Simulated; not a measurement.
# Bands by layer and vacuum level of bilayer T-VSe2, part 2 of 4

How far below the vacuum do the levels of bilayer T-VSe2 lie, and where along the normal do they sit? The plain 1×1 cell leaves out the charge-density wave that the real sheet forms.

DFT, PBEsol, plane-wave PAW, default files, scalar-relativistic (the session's first sound run).

So far, work function, upper face (eV): step 3 (relaxation) 5.06.

## 4. Bands by layer

This is the main run. States are solved along the surface zone's path and weighed by where they lie along the normal, since photoemission sees the top layers.

Contents of input.yaml:

```yaml
crystal:
  lattice:
    - [3.3550000002, 0.0, 0.0]
    - [-1.6775000001, 2.9055152298, 0.0]
    - [0.0, 0.0, 24.201]
  atoms:
    - { symbol: Se, position: [0.3333333333, 0.6666666667, 0.6805014019] }
    - { symbol: V, position: [0.0, 0.0, 0.6166225965], spin: 2.0 }
    - { symbol: Se, position: [0.6666666667, 0.3333333333, 0.5536621722] }
    - { symbol: Se, position: [0.3333333333, 0.6666666667, 0.4463378278] }
    - { symbol: V, position: [0.0, 0.0, 0.3833774035], spin: 2.0 }
    - { symbol: Se, position: [0.6666666667, 0.3333333333, 0.3194985981] }
magnetization:
  spin_polarized: true
kpoints:
  mp_grid: { grid: [12, 12, 1] }
scf:
  occupations: { method: fermi_dirac, width: 0.02 }
  n_extra_bands: 8
hamiltonian:
  xc: pbesol
  pseudopotentials: { kind: paw }
output:
  forces: true
  write_potential: true
  volumetric_format: []
  dos:
    projected: true
    de: 0.05
    e_range: [-30, 12]
    method: { smearing: { sigma: 0.12, scheme: gaussian } }
  eigenstates:
    kpoints:
      - [0.33333333, 0.33333333, 0.0]
      - [0.31666667, 0.31666667, 0.0]
      - [0.3, 0.3, 0.0]
      - [0.28333333, 0.28333333, 0.0]
      - [0.26666667, 0.26666667, 0.0]
      - [0.25, 0.25, 0.0]
      # [... 40 more points ...]
      - [0.36666667, 0.26666667, 0.0]
      - [0.35, 0.3, 0.0]
    e_range: [-8.0, 6.0]
    unfold:
      supercell_matrix: [[1, 0, 0], [0, 1, 0], [0, 0, 1]]
      layers:
        axis: 3
        edges: [0.154216, 0.414857, 0.414957, 0.585042, 0.585142, 0.845784]
```

The run is started by

```bash
> dft run input.yaml --threads 4 --pin off --max-ram 14336MiB --backend cpu --events-out ev --progress --plain --runs-dir out
```

Numbers of over 12 decimals in the logs are rounded to 6 here.

The program printed:

```text
[...]
Crystal: 6 atoms, lattice volume = 235.911 Å³
Basis set: ecut = 420 eV, 4641 PW (Γ), exchange–correlation on 48×48×324 points (8 copies of the dense FFT grid, shifted against one another)
Bands: 53, of which v1, the nominal top of the filled ones, is band 45 counted from 1 (44 counted from 0)
Symmetry: 12 space group operations
[...]
k-points: 19 of 144
[...]
Starting moments: Σ|m| = 4 μB on 2 of 6 sites
[...]
SCF iter   1: F=—  HF=-27473.259462 eV  |F-HF|=—  |Δ(HF+E_count)|=         —  Δρ=4.66e-2 (↑4.66e-2 ↓2.33e-2)  dr2=3.22e0  dr2_m=2.27e0  M=1.159 μB ∫|m|=1.674 μB  β_m=0.30  ethr=3.10e-3  ⟨swp⟩=8.8  Hψ=8148  notcnv=0
[...]
SCF iter  13: F=-27471.604132 eV  HF=-27471.604132 eV  |F-HF|=9.55e-9  |Δ(HF+E_count)|=   1.58e-8  Δρ=9.63e-7 (↑9.63e-7 ↓7.88e-7)  dr2=1.05e-8  dr2_m=2.19e-11  M=1.128 μB ∫|m|=1.492 μB  ethr=7.29e-12  ⟨swp⟩=12.3  Hψ=13428  notcnv=0
SCF 1 converged in 13 iterations: F = -27471.604132 eV  dr2 = 1.05e-8
[...]
SCF converged after 13 iterations
Magnetization: 1.1276 μB (45.5638 up, 44.4362 down)
Absolute magnetization: 1.4855 μB (∫|ρ↑−ρ↓|, with the PAW one-centre terms)
[...]
Per-site moments (μB) at R_I (Å): [(-0.033442, 1.022294), (0.539918, 1.016600), (-0.025244, 1.016600), (-0.025244, 1.016600), (0.539918, 1.016600), (-0.033442, 1.022294)]
Free energy (F): -27471.604132 eV
[...]
Internal energy: -27471.600794 eV  (E = F + TS)
E sigma→0 (E₀):  -27471.602463 eV
Entropy (-TS):   -0.003337 eV (-0.556 meV/atom)
Fermi energy:    2.914466 eV
[...]
--- Forces (eV/Å), atoms counted from 1 ---
  atom   1  Se     0.00000000    -0.00000000     0.06856587
  atom   2  V      0.00000000     0.00000000     0.04416194
  atom   3  Se     0.00000000     0.00000000     0.10012447
  atom   4  Se    -0.00000000    -0.00000000    -0.10012447
  atom   5  V      0.00000000    -0.00000000    -0.04416194
  atom   6  Se     0.00000000     0.00000000    -0.06856587
  max |Σ_I F_I| component: 2.78e-17 eV/Å
--- Band table (eV; the first three rows and the last of 38) ---
  k-point 0 ↑: bands = [... 41 lower, 2.4820, 2.4928, 2.4928, 2.6639, 3.4791, 3.5037, 3.5037, 3.7303, ... 4 higher]
  k-point 1 ↑: bands = [... 41 lower, 2.1846, 2.2547, 2.3108, 2.5999, 2.9071, 3.5782, 3.6371, 3.8474, ... 4 higher]
  k-point 2 ↑: bands = [... 41 lower, 1.8686, 1.9804, 2.0774, 2.4788, 2.7010, 3.5091, 3.7566, 3.9757, ... 4 higher]
  k-point 18 ↓: bands = [... 41 lower, 0.0609, 0.4148, 0.4148, 3.8737, 3.8737, 3.8755, 3.8812, 4.1758, ... 4 higher]
```

The job ended after 22 s (4 threads of Arm Neoverse V1, shared host; peak memory 0.95 GiB).

This step gave:

```yaml
free_energy: -27471.6041 eV
energy_at_zero_smearing: -27471.6025 eV
smearing_term_ts: 0.003337 eV
fermi_energy: 2.914 eV
magnetization: 1.128 μB
absolute_magnetization: 1.485 μB
site_moments: -0.03344, 0.5399, -0.02524, -0.02524, 0.5399, -0.03344 μB
zero_of_energy: Fermi level
share_of_occupied_states_in_no_projected_shell: 0.0109 of the occupied states in the window
dos_at_the_fermi_level: 3.224 states/eV/cell
work_function_upper_face: 5.128 eV
work_function_lower_face: 5.128 eV
```

A(k,E), total, spin up over k along the path and E. Zero: Fermi level.

Ten even steps from '_' (0.06 eV⁻¹) to '@' (5.58 eV⁻¹), each cell a mean:
```
==--------==++==--::..______..::--::::::....____..::========
..::::----::::::::......__......::::::....________......::..
::::::::--========++==------==++++++==--------------::::::::
%%%%%%%%##****##******%%@@%%##******######****++****##%%%%%%
%%####**++==--::::----++++++----::::::::::----======++**##%%
....::::========++++++##%%##**++==--::..........::====::....
________....::--==++@@@@%%@@@@##++++++++==========::..______
__________..----==####------++****####**********--..________
______..::======****::......::++========++======++::..______
......--==--++****==----::::--==++------::::::::==++--::....
++****++==####++++++++%%@@%%**++##**++++**++======++****++++
%%##++**%%**--==----==++======--::==----==++********######%%
==++**##++--++==----::..__..::------==--::--==++++**##**++==
::--++==--==++----..__________..----====--::::......::==--::
++++--::==**++==::....______....::--==++==::..........--++++
##**++++++==::......::::::::::......::------::::::----==++##
**++++++--::::::..______________..::::--==::::::::::::--++**
........______....::....__....::::..____::==::::::--====::..
____________________....::....____________..--====--::______
____________________________________________________________
____________________________________________________________
____________________________________________________________
```
Columns: k along the path (Å⁻¹) from 0 to 2.95; rows upwards: E (eV) from -7.7 to 2.26.

A(k,E), total, spin dn over k along the path and E. Zero: Fermi level.

Ten even steps from '0' (0.05 eV⁻¹) to '9' (7.13 eV⁻¹), each cell a mean:
```
222333322100000122211111111222
222333333221012233333333333222
776654455554344555555544455677
555543333347875322111122223444
011123333447985432111100123210
000000111246465323333222320000
000000012462225553222333100000
000001224421112324543333200000
000023345411111332223333321000
112333544333333343332222343211
555445434346764344345544445555
554564232232123223223344455555
334532332210001222321233334433
223224332100000022332110011332
542234322110001122333211111245
644442110111111100122222222345
344321111000000011123222222343
001000001111011110001321223210
000000000001110000000023221000
000000000000000000000000000000
000000000000000000000000000000
000000000000000000000000000000
```
Columns: k along the path (Å⁻¹) from 0 to 2.95; rows upwards: E (eV) from -7.7 to 2.26.

A(k,E), top over k along the path and E. Zero: Fermi level.

Values in eV⁻¹, 12 rows by 16 columns, each cell a mean:
```
1.57 1.69 1.88 1.83 1.29 0.69 0.35 0.49 1.12 1.44 1.20 0.95 0.96 1.11 1.54 1.58
3.37 3.27 2.88 2.55 2.50 2.37 2.06 2.25 2.48 2.63 2.61 2.46 2.38 2.52 3.01 3.35
2.15 2.20 2.22 2.00 1.83 2.16 3.48 2.73 1.78 1.44 1.24 1.30 1.40 1.94 2.26 2.16
0.32 0.36 0.56 1.05 1.77 3.12 2.84 3.20 2.71 2.11 1.82 1.81 1.76 1.00 0.45 0.32
0.27 0.34 0.90 1.61 2.36 1.61 0.81 1.04 1.93 1.91 2.01 1.85 1.77 1.16 0.37 0.27
1.72 1.93 2.05 2.35 2.16 2.12 2.91 2.49 2.19 2.00 1.89 1.78 1.68 2.20 2.02 1.69
2.34 2.68 2.35 1.67 1.46 1.49 1.08 1.36 1.37 1.53 1.24 1.72 2.15 2.40 2.80 2.38
1.59 1.42 1.74 2.10 1.34 0.51 0.29 0.35 0.94 1.78 1.91 0.99 0.58 0.59 1.10 1.58
2.35 1.90 1.58 0.89 0.65 0.77 0.80 0.80 0.70 0.77 1.27 1.31 1.15 1.23 1.49 2.29
0.47 0.54 0.32 0.29 0.52 0.55 0.48 0.52 0.56 0.42 0.46 0.96 0.96 1.00 0.94 0.52
0.11 0.10 0.08 0.07 0.09 0.18 0.28 0.23 0.12 0.08 0.09 0.21 0.48 0.36 0.16 0.11
0.05 0.05 0.05 0.04 0.04 0.05 0.05 0.05 0.04 0.04 0.05 0.06 0.08 0.07 0.06 0.05
```
Columns: k along the path (Å⁻¹) from 0 to 2.95; rows upwards: E (eV) from -7.7 to 2.26.

A(k,E), middle over k along the path and E. Zero: Fermi level.

Ten even steps from '0' (0.03 eV⁻¹) to '9' (4.56 eV⁻¹), each cell a mean:
```
111112221100000111100000001111
000111111111011111100000000000
111111123344334432211000000111
111111222347985322111000001111
111111111124543211100000011111
000000111233233221111111111000
000000012342124332222222200000
000001223431112333443344200000
000013345410001432233333320000
011332444222122343322122243110
445335544334543344344433345444
654465332222122213223444454566
334642332110001122321234456433
124322221000000012222211112531
343124321000000012332111111243
753454210000000001242222222357
877753221000000012245211112378
112110001211111221002532235521
000000000011111000000145542100
000000000000000000000001100000
000000000000000000000000000000
000000000000000000000000000000
```
Columns: k along the path (Å⁻¹) from 0 to 2.95; rows upwards: E (eV) from -7.7 to 2.26.

Peaks of A(k,E) at the labelled points: for each region the eleven nearest the zero at most, each over 6 % of that point's highest, and the highest may be left out; weight and spread sum the levels within three half widths or 0.3 eV, so near peaks share levels. Peaks of the spectral function, the first 40 of 70 rows:

| point | weight on | E (eV) | A (1/eV) | weight near the peak | rms spread of levels (eV) |
| --- | --- | --- | --- | --- | --- |
| K | total | -5.02 | 10.84 | 12 | 0.257 |
| K | total | -4.54 | 10.84 | 12 | 0.257 |
| K | total | -3.58 | 4.913 | 4 | 0.279 |
| K | total | -2.92 | 10.32 | 10 | 0.206 |
| K | total | 0.44 | 8.21 | 10 | 0.248 |
| K | total | 0.94 | 9.892 | 12 | 0.309 |
| K | total | 2.12 | 4.957 | 4 | 0.136 |
| K | top | -5 | 2.147 | 3.487 | 0.229 |
| K | top | -4.54 | 4.206 | 3.487 | 0.229 |
| K | top | -3.6 | 1.782 | 1.228 | 0.271 |
| K | top | -2.9 | 3.392 | 3.375 | 0.202 |
| K | top | -2.6 | 3.135 | 3.375 | 0.202 |
| K | top | 0.44 | 3.729 | 4.553 | 0.249 |
| K | top | 0.94 | 4.489 | 5.465 | 0.309 |
| K | top | 2.12 | 2.159 | 1.741 | 0.136 |
| K | middle | -5.04 | 6.583 | 5.02 | 0.207 |
| K | middle | -3.58 | 1.356 | 1.542 | 0.258 |
| K | middle | -2.96 | 3.631 | 3.246 | 0.204 |
| K | middle | 0.44 | 0.749 | 0.891 | 0.243 |
| K | middle | 0.94 | 0.911 | 1.066 | 0.303 |
| Γ | total | -6.02 | 3.249 | 2 | 0.036 |
| Γ | total | -4.76 | 3.244 | 2 | 0.053 |
| Γ | total | -2.52 | 13.39 | 10 | 0.097 |
| Γ | total | -0.9 | 4.76 | 6 | 0.246 |
| Γ | total | -0.4 | 9.25 | 11 | 0.392 |
| Γ | total | 0.18 | 10.96 | 13 | 0.295 |
| Γ | total | 0.6 | 13.27 | 15 | 0.278 |
| Γ | top | -6.02 | 0.972 | 0.588 | 0.036 |
| Γ | top | -4.76 | 1.342 | 0.838 | 0.053 |
| Γ | top | -2.52 | 5.112 | 3.817 | 0.097 |
| Γ | top | -0.88 | 1.884 | 2.603 | 0.238 |
| Γ | top | -0.4 | 4.072 | 4.867 | 0.382 |
| Γ | top | 0.16 | 4.529 | 5.844 | 0.381 |
| Γ | top | 0.58 | 3.933 | 5.025 | 0.292 |
| Γ | middle | -6.02 | 1.302 | 0.823 | 0.036 |
| Γ | middle | -4.76 | 0.559 | 0.323 | 0.053 |
| Γ | middle | -2.54 | 3.169 | 2.36 | 0.097 |
| Γ | middle | -0.92 | 0.994 | 0.791 | 0.253 |
| Γ | middle | -0.36 | 1.107 | 1.052 | 0.389 |
| Γ | middle | 0.62 | 5.421 | 4.942 | 0.201 |

The DOS has structure finer than the step of the table below, so its rows give means over 0.5 eV, whole bins alone (the curve runs from -16.6 to 2.08 eV). Peaks (eV: height): total -12.62: 8.87, -3.02: 7.51, -2.52: 9.53, 1.07: 9.07; Se 4p -4.62: 4.19, -3.02: 4.90, -2.52: 5.68, -1.73: 4.50; V 3d -2.52: 3.50, 1.07: 6.59; Se 4s -12.62: 8.02; V 4s -14.22: 0.352, -13.82: 0.343, -13.43: 0.314, -13.03: 0.244.

* holds the states left over by the projection beside any projected weight of its own. DOS against E, zero at the Fermi level; means over each step; values in states/eV/cell:

| E (eV) | total | Se 4p | V 3d | Se 4s | V 4s | V 4p* |
| --- | --- | --- | --- | --- | --- | --- |
| -15.5 | 0 | 0 | 0 | 0 | 5.4e-7 | 0 |
| -15.0 | 0.140 | 0.00226 | 1.6e-4 | 0.0927 | 0.0449 | 1.6e-4 |
| -14.5 | 0.726 | 0.0238 | 0.00249 | 0.495 | 0.203 | 0.00155 |
| -14.0 | 1.37 | 0.0628 | 0.00960 | 0.983 | 0.305 | 0.00454 |
| -13.5 | 2.53 | 0.115 | 0.0471 | 2.09 | 0.266 | 0.0119 |
| -13.0 | 5.29 | 0.163 | 0.228 | 4.67 | 0.196 | 0.0232 |
| -12.5 | 5.86 | 0.0967 | 0.336 | 5.33 | 0.0688 | 0.0219 |
| -12.0 | 0.0896 | 0.00102 | 0.00537 | 0.0824 | 3.6e-4 | 3.3e-4 |
| -11.5 | 0 | 0 | 0 | 0 | 0 | 0 |
| -11.0 | 0 | 0 | 0 | 0 | 0 | 0 |
| -10.5 | 0 | 0 | 0 | 0 | 0 | 0 |
| -10.0 | 0 | 0 | 0 | 0 | 0 | 0 |
| -9.5 | 0 | 0 | 0 | 0 | 0 | 0 |
| -9.0 | 0 | 0 | 0 | 0 | 0 | 0 |
| -8.5 | 0 | 0 | 0 | 0 | 0 | 0 |
| -8.0 | 0 | 0 | 0 | 0 | 0 | 0 |
| -7.5 | 0 | 0 | 0 | 0 | 0 | 0 |
| -7.0 | 0 | 0 | 0 | 0 | 0 | 0 |
| -6.5 | 0.0122 | 0.00929 | 0.00164 | 1.2e-4 | 0.00104 | 8.7e-5 |
| -6.0 | 1.43 | 1.09 | 0.186 | 0.0255 | 0.111 | 0.0113 |
| -5.5 | 3.19 | 2.48 | 0.423 | 0.0673 | 0.177 | 0.0348 |
| -5.0 | 3.92 | 3.13 | 0.495 | 0.0847 | 0.149 | 0.0605 |
| -4.5 | 4.38 | 3.33 | 0.640 | 0.177 | 0.153 | 0.0780 |
| -4.0 | 3.38 | 2.46 | 0.651 | 0.103 | 0.102 | 0.0661 |
| -3.5 | 4.51 | 3.18 | 1.08 | 0.0863 | 0.0655 | 0.0980 |
| -3.0 | 6.84 | 4.39 | 2.18 | 0.123 | 0.0408 | 0.112 |
| -2.5 | 8.03 | 4.86 | 2.87 | 0.145 | 0.0445 | 0.116 |
| -2.0 | 4.79 | 3.42 | 1.14 | 0.105 | 0.0252 | 0.0987 |
| -1.5 | 3.91 | 2.80 | 0.940 | 0.0681 | 0.0187 | 0.0870 |
| -1.0 | 2.79 | 1.69 | 1.01 | 0.0261 | 0.00500 | 0.0556 |
| -0.5 | 3.02 | 0.855 | 2.06 | 0.0319 | 0.0136 | 0.0581 |
| 0.0 | 3.67 | 0.712 | 2.83 | 0.0330 | 0.0193 | 0.0706 |
| 0.5 | 5.96 | 1.25 | 4.58 | 0.0318 | 0.0391 | 0.0631 |
| 1.0 | 8.42 | 2.19 | 6.05 | 0.0370 | 0.0632 | 0.0761 |
| 1.5 | 3.81 | 0.751 | 2.96 | 0.0186 | 0.0483 | 0.0315 |

This run's widths, added to any smearing of the DOS itself: Gaussian 0.15 eV, Lorentzian 0.2 eV. The intensity by binding energy, zero at the Fermi level; values in % of the maximum within 13 eV:

| binding energy (eV) | 21.2 eV | 60 eV | 1486.7 eV | 2150 eV | 9251.7 eV |
| --- | --- | --- | --- | --- | --- |
| -1 | 1.28 | 1.82 | 0.646 | 0.517 | 0.196 |
| 0 | 19.5 | 43.9 | 6.97 | 5.12 | 1.68 |
| 1 | 36.9 | 38.9 | 19.6 | 15.9 | 5.52 |
| 2 | 63.4 | 45.9 | 37.7 | 31.2 | 11.6 |
| 3 | 86.2 | 77.3 | 48.9 | 40.0 | 14.6 |
| 4 | 47.0 | 28.2 | 29.5 | 24.6 | 9.54 |
| 5 | 51.7 | 21.6 | 33.8 | 28.4 | 10.8 |
| 6 | 19.4 | 8.64 | 12.9 | 10.8 | 4.20 |
| 7 | 1.36 | 0.797 | 0.968 | 0.826 | 0.381 |
| 8 | 0.624 | 0.438 | 0.545 | 0.480 | 0.279 |
| 9 | 0.380 | 0.327 | 0.483 | 0.443 | 0.322 |
| 10 | 0.260 | 0.317 | 0.616 | 0.589 | 0.505 |
| 11 | 0.191 | 0.477 | 1.24 | 1.22 | 1.15 |
| 12 | - | 2.65 | 8.01 | 7.99 | 7.94 |
| 13 | - | 21.8 | 76.0 | 76.0 | 75.7 |
| 14 | - | 4.28 | 18.9 | 18.8 | 18.4 |
| 15 | - | 0.695 | 2.91 | 2.90 | 2.83 |
| 16 | - | 0.188 | 0.563 | 0.556 | 0.530 |

Maxima picked by a test of local sharpness, so broad peaks and shoulders can be missing; peaks within 0.45 eV of a curve's cut are left out. Valence peaks, by row:

| photon energy (eV) | binding energy (eV) | height (% of the maximum within 13 eV) | main shell | its share (%) |
| --- | --- | --- | --- | --- |
| 21.2 | 5.1 | 53.63 | Se 4p | 89.69 |
| 21.2 | 4.55 | 58.78 | Se 4p | 88.36 |
| 21.2 | 3 | 86.46 | Se 4p | 75.38 |
| 21.2 | 2.55 | 100 | Se 4p | 72.25 |
| 21.2 | 1.8 | 68.6 | Se 4p | 81.95 |
| 21.2 | 0.3 | 35.07 | V 3d | 65.29 |
| 60 | 12.65 | 32.08 | Se 4s | 60.03 |
| 60 | 5.15 | 22.38 | V 3d | 83.08 |
| 60 | 4.5 | 27.75 | V 3d | 83.53 |
| 60 | 2.55 | 100 | V 3d | 94.21 |
| 60 | 1.8 | 46.43 | V 3d | 90.34 |
| 60 | 0.25 | 78.99 | V 3d | 98.74 |
| 1487 | 12.65 | 100 | Se 4s | 97.55 |
| 1487 | 5.1 | 35.02 | Se 4p | 91.52 |
| 1487 | 4.55 | 38.62 | Se 4p | 88.27 |
| 1487 | 3.05 | 49.03 | Se 4p | 88.06 |
| 1487 | 2.55 | 55.05 | Se 4p | 86.63 |
| 1487 | 1.8 | 41.1 | Se 4p | 90.2 |
| 2150 | 12.65 | 100 | Se 4s | 98.13 |
| 2150 | 5.1 | 29.35 | Se 4p | 91.66 |
| 2150 | 4.55 | 32.48 | Se 4p | 88.01 |
| 2150 | 3.05 | 40.19 | Se 4p | 90.1 |
| 2150 | 2.55 | 44.87 | Se 4p | 89.14 |
| 2150 | 1.8 | 34 | Se 4p | 91.44 |
| 9252 | 12.65 | 100 | Se 4s | 99.28 |
| 9252 | 5.1 | 11.09 | Se 4p | 83.01 |
| 9252 | 4.55 | 12.99 | Se 4p | 75.05 |
| 9252 | 2.55 | 16.36 | Se 4p | 83.5 |
| 9252 | 1.8 | 12.53 | Se 4p | 84.73 |

From the Fermi level. Planar mean, electrostatic potential against z:

z (Å), planar mean, electrostatic potential (eV) and a bar from the least value:
```
      0.0       5.13 ##############################
      0.5       5.13 ##############################
      1.0       5.13 ##############################
      1.5       5.13 ##############################
      2.0       5.13 ##############################
      2.5       5.13 ##############################
      3.0       5.13 ##############################
      3.5       5.13 ##############################
      4.0       5.13 ##############################
      4.5       5.12 ##############################
      5.0       5.11 ##############################
      5.5       5.06 ##############################
      6.0       4.84 #############################
      6.5       3.80 ###########################
      7.0      -0.82 #################
      7.5      -4.13 ##########
      8.0      -4.93 ########
      8.5      -5.75 ######
      9.0      -8.05 #
      9.5      -8.32 
     10.0      -6.32 #####
     10.5      -5.19 #######
     11.0      -4.38 #########
     11.5      -1.56 ###############
     12.0       2.77 #########################
     12.5       0.86 #####################
     13.0      -3.80 ##########
     13.5      -4.88 ########
     14.0      -5.74 ######
     14.5      -7.57 ##
     15.0      -8.52 
     15.5      -6.52 ####
     16.0      -5.19 #######
     16.5      -4.52 #########
     17.0      -2.81 #############
     17.5       2.68 #########################
     18.0       4.59 #############################
     18.5       5.01 ##############################
     19.0       5.10 ##############################
     19.5       5.12 ##############################
     20.0       5.13 ##############################
     20.5       5.13 ##############################
     21.0       5.13 ##############################
     21.5       5.13 ##############################
     22.0       5.13 ##############################
     22.5       5.13 ##############################
     23.0       5.13 ##############################
     23.5       5.13 ##############################
     24.0       5.13 ##############################
```

(Continued in part 3 of 4.)

[Logs are printed without paths, hosts, clocks, repeated set-up lines and the standing remarks that a program may print on its own settings, such as how far it seeks lower states.]

[Hosts, paths, dates, database ids (printed as entryN), source tags and the programs' standing remarks are cut or masked in the printed files.]

[Maps of the electrostatic potential energy from the program leave out the sawtooth potential of an applied field or a dipole correction, so their vacuum need not be flat; work functions include it.]
